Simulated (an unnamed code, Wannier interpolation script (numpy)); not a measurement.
# IrPt: Hall response at cheaper and tighter settings, part 2 of 2

Cheaper and tighter settings are run for IrPt. Which results move, and what do they cost?

unnamed code; PBE, plane waves, spinors with spin–orbit coupling; Wannier interpolation.

So far, spin Hall conductivity: step 4 (sums over the zone) 776; step 7 (interpolation on dense meshes) 752.

### Step 9. The Wannier set

Level of this step: PBE plane-wave DFT on spinors with spin-orbit coupling, PAW potentials; Wannier functions (unnamed code).

The Wannier step is made anew for this run.

Trial orbitals: Ir 6s, Ir 6p, Ir 5d, Pt 6s, Pt 6p and Pt 5d (36 spinor functions). The windows are counted from the Fermi energy of the run before: outer to 40.7 eV above it, frozen to 4.0 eV.

Contents of input.yaml:

```yaml
crystal:
  lattice:
    - [1.3924249017, 0.8039168918, 4.4996969227]
    - [-1.3924249017, 0.8039168918, 4.4996969227]
    - [0.0, -1.6078337837, 4.4996969227]
  atoms:
    - { symbol: Ir, position: [0.0, 0.0, 0.0] }
    - { symbol: Pt, position: [0.5, 0.5, 0.5] }
kpoints:
  mp_grid: { grid: [11, 11, 11] }
scf:
  occupations: { method: fermi_dirac, width: 0.05 }
  n_extra_bands: 19
  max_iter: 120
hamiltonian:
  xc: pbe
magnetization:
  noncollinear: true
  spin_orbit: true
checkpoint:
  read: ck
output:
  wannier:
    kmesh: [7, 7, 7]
    projections:
      - { species: Ir, l: s, shell: 6 }
      - { species: Ir, l: p, shell: 6 }
      - { species: Ir, l: d, shell: 5 }
      - { species: Pt, l: s, shell: 6 }
      - { species: Pt, l: p, shell: 6 }
      - { species: Pt, l: d, shell: 5 }
    seedname: w
    disentanglement: { window: [13.1, 64.39], frozen_window: [13.1, 27.69] }
```

Started as:

```bash
> dft run input.yaml --threads 4 --pin off --max-ram 9216MiB --backend cpu --events-out ev --progress --plain --runs-dir out
```

Numbers of over 12 decimals in the logs are rounded to 6 here.

What it wrote:

```text
[...]
Crystal: 2 atoms, lattice volume = 30.222 Å³
Basis set: ecut = 420 eV, 603 PW (Γ), FFT grids on a1−a3, a2−a3, a3
Bands: 54, of which v1, the nominal top of the filled ones, is band 35 counted from 1 (34 counted from 0)
Symmetry: 12 space group operations + 12 with time reversal
[...]
k-points: 146 of 1331
[...]
k-point 0: bands = [... 31 lower, 22.3057, 22.4046, 22.4046, 22.9750, 22.9750, 23.8664, 23.8664, 24.4641, ... 15 higher]
  k-point 1: bands = [... 31 lower, 21.8175, 22.2405, 22.2405, 22.4419, 22.4419, 24.0165, 24.0165, 25.5302, ... 15 higher]
  k-point 2: bands = [... 31 lower, 20.9650, 21.8515, 21.8515, 22.6884, 22.6884, 23.7389, 23.7389, 27.1422, ... 15 higher]
  k-point 145: bands = [... 31 lower, 21.2520, 21.6352, 21.6352, 22.0453, 22.0453, 23.0905, 23.0905, 23.5114, ... 15 higher]
[key lines of the parts left out:]
SCF converged after 3 iterations
Magnetization: |M| = 0.0000 μB,  M = (+0.0000, +0.0000, +0.0000) μB
Free energy (F): -24524.665700 eV
Fermi energy:    23.690347 eV
```

Elapsed: 39 s, on 4 threads of AMD EPYC 9R14 (Zen 4), shared host; peak memory 2.2 GiB; 1.9 min of CPU time.

The run wrote the overlaps, projections and energies for the next step.

### Step 10. Sums over the zone

The script again builds its own model from the overlaps and sums it.

Contents of berry.in:

```
seed = w
model = projections
fermi_energy = 23.69035
temperature = 300
threads = 4
electrons = 19
meshes = 21 21 21  42 42 42  63 63 63
reduce_mesh = true
outer_window = 13.1 64.07
frozen_window = 13.1 27.69
subspace_iterations = 15
spread_steps = 150
start = atomic
l_leaves_out = 2 5  # p shells of the metals
broadening = 0.1
bands_file = bands.tsv
path = 0 0 0  0.5 0.5 0.5  0.81205368 0.18794632 0.5  0.5 -0.18794632 0.18794632  0.5 -0 -0  0 0 0
check_window = 1.5
```

Started as:

```bash
> python berry.py berry.in
```

What it wrote:

```text
Wannier interpolation of Berry-phase quantities

 bands 88, functions 36, k-points 343 (7 7 7), neighbours 8
 states in the outer window: 64 to 70; frozen: 20 to 24
 subspace: Omega_I = 30.9659 A^2 after 15 iterations; least singular value of the projections 7.06e-02; spread descent 69 steps; share on the trial orbitals 0.9925
 total spread 49.9631 A^2
   n      centre (A)                     spread (A^2)
   1    0.0000    0.0000    0.0000     1.6214
   2    0.0000    0.0000    0.0000     1.6214
   3    0.0000    0.0000    0.0000     2.2779
   4    0.0000    0.0000    0.0000     2.2779
   5    0.0000    0.0000    0.0000     2.2454
   6    0.0000    0.0000    0.0000     2.2454
[...]
sums are averaged over 24 operations of the point group (12 with time reversal)
 Fermi level of the model for 19 electrons at 300 K: 23.6858 eV (-5 meV from the typed one)

 bands on the path within 1.5 eV of the Fermi level: miss against the run's own, r.m.s. 1.3 meV, largest 5 meV (814 levels)
 model ready after 51 s

 anomalous Hall conductivity at the Fermi level (S/cm)
   mesh            T = 0: yz          zx          xy    |  T: yz          zx          xy       seconds   points summed
   21   21   21          0.0         0.0         0.0  |         0.0         0.0         0.0       5.5      9261
   42   42   42          0.0         0.0         0.0  |         0.0         0.0         0.0       6.2     10976
   63   63   63          0.0         0.0         0.0  |         0.0         0.0         0.0      15.3     29155
 mesh 21 21 21: spin Hall z:xy x:yz y:zx     789.4    1295.5    1048.8; orbital    2656.4    2853.9    3083.0; Nernst   0.000   0.000   0.000
 mesh 42 42 42: spin Hall z:xy x:yz y:zx     737.8    1224.1     981.9; orbital    2665.0    2868.6    3104.1; Nernst   0.000   0.000   0.000
 mesh 63 63 63: spin Hall z:xy x:yz y:zx     749.0    1237.1     993.4; orbital    2668.5    2860.2    3102.1; Nernst   0.000   0.000   0.000
 largest part removed by the averaging on the shifted mesh 21 21 21 (noise of model and mesh): ahc 0, shc 26, ohc 47

 at the Fermi level, T = 300 K: states below 19.002, density of states 2.677 /eV a cell
[...]
plasma energies xx yy zz (eV):    7.281    7.281    7.330
[...]
spin Hall conductivity ((hbar/e) S/cm); rows current, columns field
   x       -14.3        0.0        0.0
             0.0       14.3     1237.1
             0.0     -993.4        0.0
   y         0.0       14.3    -1237.1
            14.3        0.0        0.0
           993.4        0.0        0.0
   z         0.0      749.0        0.0
          -749.0        0.0        0.0
             0.0        0.0        0.0
 orbital (atom-centred) Hall conductivity ((hbar/e) S/cm); rows current, columns field
   x       272.4        0.0        0.0
             0.0     -272.4     2860.2
             0.0    -3102.1        0.0
   y         0.0     -272.4    -2860.2
          -272.4        0.0        0.0
          3102.1        0.0        0.0
   z         0.0     2668.5        0.0
         -2668.5        0.0        0.0
             0.0        0.0        0.0
[...]
done after 78 s
```

It took 79 s on 4 threads; peak memory 1.6 GiB; 2.7 min of CPU time.

The model follows the run's bands within 1.5 eV of the Fermi energy to 1.3 meV r.m.s. and 5.5 meV at worst, inside the 50 and 400 meV that were set as limits.

On the meshes from coarse to fine the spin Hall component z:xy at 300 K reads 789, 738 and 749 (hbar/e) S/cm. The last step changes it by about 1 %, so at the Fermi energy the sum has settled for this model.

### Step 11. Trends

```
                                run  spin Hall conductivity ((hbar/e) S/cm)  miss along the path near the Fermi energy, r.m.s. (eV)  core-minutes
   420 eV, SCF 7×7×7, Wannier 5×5×5                                     776                                                 0.00964           3.5
   420 eV, SCF 9×9×9, Wannier 6×6×6                                     752                                                 0.00355           7.0
420 eV, SCF 11×11×11, Wannier 7×7×7                                     749                                                 0.00135           8.3
```

The runs together, line x:yz. Table of spin Hall conductivity, x:yz by shift of the Fermi energy, zero at the neutral filling; values in (hbar/e) S/cm:

```csv
shift of the Fermi energy (eV),"420 eV, SCF 7×7×7, Wannier 5×5×5","420 eV, SCF 9×9×9, Wannier 6×6×6","420 eV, SCF 11×11×11, Wannier 7×7×7"
-1.50,-268,-270,-274
-1.40,-368,-365,-368
-1.30,-370,-368,-373
-1.20,-321,-311,-313
-1.10,-263,-261,-258
-1.00,-225,-212,-210
-0.90,-177,-178,-169
-0.80,-129,-120,-120
-0.65,-47.6,-38.1,-39.4
-0.55,-1.3,26.3,12.9
-0.45,88.4,106,98.2
-0.35,239,272,251
-0.25,503,501,496
-0.15,807,801,779
-0.05,1141,1088,1082
0.00,1302,1243,1237
0.05,1438,1384,1380
0.15,1708,1642,1635
0.25,1936,1875,1868
0.35,2108,2064,2050
0.45,2196,2158,2149
0.55,2156,2136,2123
0.65,2051,2025,2023
0.80,1904,1887,1886
0.90,1844,1854,1866
1.00,1873,1889,1887
1.10,1844,1868,1873
1.20,1680,1711,1723
1.30,1451,1481,1514
1.40,1244,1348,1350
1.50,1095,1160,1180
```

### Step 12. Outcome

- spin Hall conductivity z:xy, 420 eV, SCF 7×7×7, Wannier 5×5×5: 776 (hbar/e) S/cm
- spin Hall conductivity z:xy, 420 eV, SCF 9×9×9, Wannier 6×6×6: 752 (hbar/e) S/cm
- spin Hall conductivity z:xy, 420 eV, SCF 11×11×11, Wannier 7×7×7: 749 (hbar/e) S/cm

From the first to the last of the runs compared the spin Hall conductivity goes from 776 to 749 (hbar/e) S/cm, at 2.4 times the cost; the last two runs agree within 1 %. The key l_leaves_out is set in some of the runs alone, so the orbital Hall values in their logs rest on different operators. Only the intrinsic part is computed; wherever there are carriers, scattering adds side-jump and skew parts of either sign. The cell comes from a database of computed structures and need not be a phase that has been made.

[Logs and program files are shortened in this print: banners, set-up blocks, solver, clock and traceback lines can be left out without a mark of their own.]

[Logs are printed without paths, hosts, clocks, repeated set-up lines and the standing remarks that a program may print on its own settings, such as how far it seeks lower states.]

[Hosts, paths, dates, database ids (printed as entryN), source tags and the programs' standing remarks are cut or masked in the printed files.]

[Where a cell is said to come from a database of computed structures, the database is the Materials Project.]

[Lattice constants of own cells that a recipe calls measured were typed without a cited source.]
